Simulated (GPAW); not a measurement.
# A GW chain in GPAW: GaP (P6_3mc), part 2 of 2

How does a plane-wave GW calculation on GaP (P6_3mc) run from the first input to the gap?

GPAW 26.7.0; LDA and many-body steps on it, plane waves. Known limits of the many-body steps: not at the basis limit; no spin-orbit coupling; coarse k mesh.

So far. Step 3 (Bands along the symmetry lines): The gap is 1.244 eV, as in the run before at this level. Step 4 (Empty states on the mesh, 3×3×2 mesh, 193 bands): On this mesh the gap is 1.244 eV.

### Step 5. Screening and self-energy, 3×3×2 mesh, 183 bands, screening to 100 eV

Now the one-shot GW correction: screening in the RPA, then the self-energy of the levels asked for.

This step: G0W0 on LDA, plane waves, PAW.

The input, run.py:

```python
import json
import numpy as np
from gpaw.mpi import world
from gpaw.response.g0w0 import G0W0

gw = G0W0('full.gpw',
    filename='gw',
    kpts=[0],
    bands=(6, 10),
    ecut=100,
    nbands=183,
    integrate_gamma='WS',
    ppa=True)
gw.calculate()
res = {mode: {k: v for k, v in r.items() if k != 'sigma_eskwn'}
       for mode, r in gw.all_results.items()}

if world.rank == 0:
    with open('result.json', 'w') as f:
        json.dump(res, f, default=lambda x: x.tolist())
```

Started as:

```sh
> mpirun -n 4 gpaw python run.py
```

Numbers of over 12 decimals in the logs are rounded to 6 here.

The log of the run:

```text
Using integrator: PointIntegrator
FrequencyGridDescriptor(from 0.000+0.000j to 0.000+27.211j eV, 2 points)
Nonperiodic BCs:  [False False False]
Using integrator: PointIntegrator
FrequencyGridDescriptor(from 0.000+0.000j to 0.000+27.211j eV, 2 points)
Nonperiodic BCs:  [False False False]
  ___  _ _ _
 |   || | | |
 | | || | | |
 |__ ||_____|
 |___|

BZ k-points: Symmetries present (total): 6

  [... matrices ...]
18 k-points: 3 x 3 x 2 Monkhorst-Pack grid + [0.000000,0.000000,1/4]
6 k-points in the irreducible part of the Brillouin zone
       k-points in crystal coordinates                weights
   0:     0.00000000    0.00000000    0.00000000          1/18
   1:     0.00000000    0.00000000    0.50000000          1/18
   2:     0.33333333    0.00000000    0.00000000          6/18
   3:     0.33333333    0.00000000    0.50000000          6/18
   4:     0.33333333    0.33333333    0.00000000          2/18
   5:     0.33333333    0.33333333    0.50000000          2/18

Distributing spins, k-points and bands (1 x 1 x 4) over 4 processes
Number of blocks: 1

Quasi particle states:
k-points (IBZ indices): [0]
Band range: (6, 10)
  [... matrices ...]
Computational parameters:
Plane wave cut-off: 100 eV
Number of bands: 183
Coulomb cutoff: None
Broadening: 0.1 eV

fxc modes: GW
Kernel: RPA
Using Godby-Needs plasmon-pole approximation:
  Fitting energy: i*E0, E0 = 1.000 Hartree
Summing all q:

Calculating screened Coulomb potential
No Coulomb truncation
FrequencyGridDescriptor(from 0.000+0.000j to 0.000+27.211j eV, 2 points)
Removing empty qpoint cache files...

Calculating chi0 body with:
    Ground state adapter containing:
    Number of spins: 1
    Number of kpoints: 18
    Number of irreducible kpoints: 6
    Number of completely occupied states: 8
    Number of partially occupied states: 8
    Occupied states memory: 1.5625 M / cpu

    Linear response parametrization:
    q_c: [0.0, 0.0, 0.0]
    Number of frequency points: 2
    Planewave cutoff: 100.0
    Number of bands: 183
    Number of planewaves: 185
    Broadening (eta): 1e-06
    comm.size: 4
    kncomm.size: 4
    blockcomm.size: 1

    Memory estimate of potentially large arrays:
        chi0_wGG: 1.044464 M / cpu
Integrating chi0 body.

Symmetries of q_c:
    Direct symmetries (Uq -> q): 6
    Indirect symmetries (TUq -> q): 6
In total 12 allowed symmetries.

  [... matrices ...]
6 groups of equivalent kpoints. 66.666667% reduction.

Integral kind: response function
Integrating chi0 head and wings.

Symmetries of q_c:
    Direct symmetries (Uq -> q): 6
    Indirect symmetries (TUq -> q): 6
In total 12 allowed symmetries.

  [... matrices ...]
6 groups of equivalent kpoints. 66.666667% reduction.

Integral kind: response function wings

Calculating chi0 body with:
    Ground state adapter containing:
    Number of spins: 1
    Number of kpoints: 18
    Number of irreducible kpoints: 6
    Number of completely occupied states: 8
    Number of partially occupied states: 8
    Occupied states memory: 1.5625 M / cpu

[... the further q-points ...]

Results:
f:      Occupation numbers
eps:     KS-eigenvalues [eV]
vxc:     KS vxc [eV]
exx:     Exact exchange [eV]
sigma:   Self-energies [eV]
dsigma:  Self-energy derivatives
Z:       Renormalization factors
qp:      QP-energies [eV]

k-point 0 (0): (0.000, 0.000, 0.000)                GW
band       f     eps     vxc     exx   sigma  dsigma       Z      qp
                                                                   GW
   6   1.000   4.820 -15.120 -16.871   1.347  -0.291   0.775   4.507
   7   1.000   4.820 -15.120 -16.871   1.347  -0.291   0.775   4.507
   8   0.000   6.064 -13.734  -8.858  -3.896  -0.265   0.790   6.839
   9   0.000   6.516 -15.837 -10.762  -3.892  -0.273   0.786   7.445
```

Run time: 13 s. Hardware: 4 MPI ranks of Arm Neoverse V1, shared host; peak memory 1.1 GiB.

This step gave:

| Item | Value |
| --- | --- |
| G0W0 gap on the points computed | 2.332 eV |
| least direct G0W0 gap on the computed points | 2.332 eV |
| Z at the valence top | 0.7746 |
| Z at the conduction bottom | 0.7904 |
| starting gap on the mesh | 1.244 eV |
| k of the valence top | 0, 0, 0 |
| k of the conduction bottom | 0, 0, 0 |

The gap on the mesh goes from 1.24 eV to 2.33 eV, a correction of +1.09 eV.

Limits: finite bands, cutoff and mesh; no spin-orbit coupling; coarse k mesh. v1 is the top filled band, c1 the lowest empty one. The levels before and after the correction (eV, zero at the valence-band top of each column):

```
           conduction bottom  valence top
Kohn-Sham               1.24         0.00
     G0W0               2.33         0.00
```

```
             level  energy (eV)
Kohn-Sham  Γ v2-v1        0.000
Kohn-Sham     Γ c1        1.244
Kohn-Sham     Γ c2        1.696
     G0W0  Γ v2-v1        0.000
     G0W0     Γ c1        2.332
     G0W0     Γ c2        2.938
```

### Step 6. Where the time went

Times are wall times on 4 MPI ranks of Arm Neoverse V1, shared host, good to a factor of about two.

```
                          step   time  share  memory (GiB)
                  ground state    5 s   12 %          0.63
bands along the symmetry lines  8.6 s   21 %          0.71
      empty states on the mesh   14 s   35 %           1.4
     screening and self-energy   13 s   32 %           1.1
```

### Step 7. Outcome

| Quantity | Value |
| --- | --- |
| LDA gap | 1.24 eV, direct |
| G0W0 gap on the mesh | 2.33 eV |
| GW settings | 3×3×2 mesh, 183 bands, screening to 100 eV, Godby-Needs plasmon pole |
| known limits | not at the basis limit; no spin-orbit coupling; coarse k mesh |

What this shows: G0W0 moves the gap on the mesh from 1.24 eV to 2.33 eV (+1.09 eV), with Z of 0.77 and 0.79 at the edges. Only 1 of the mesh's irreducible points was corrected, so a valley elsewhere could overtake. Bands and cutoff are finite, so the gap is not at the basis limit. The miss can reach some tenths of an eV and take either sign; the mesh is an error of its own. These stock PAW sets were not made for GW; the filled d or f shell of Ga lies in the frozen core, which bears on start and correction. In the G0W0 run levels were corrected at 1 k point alone, so a gap called «on the mesh» is the least over those, and an edge elsewhere would be missed. The 3×3×2 mesh is coarse for this cell, which bears on the long-range parts of exchange and screening. The many-body steps are scalar-relativistic: spin-orbit coupling is not in them.

[Paths, hosts, dates, memory and timing lines, banners, echoed tables and standing remarks are left out of the program output.]

[Logs are printed without paths, hosts, clocks, repeated set-up lines and the standing remarks that a program may print on its own settings, such as how far it seeks lower states.]

[Runs of the session that timed out or met a known fault of the program may be left out.]

[Hosts, paths, dates, database ids (printed as entryN), source tags and the programs' standing remarks are cut or masked in the printed files.]
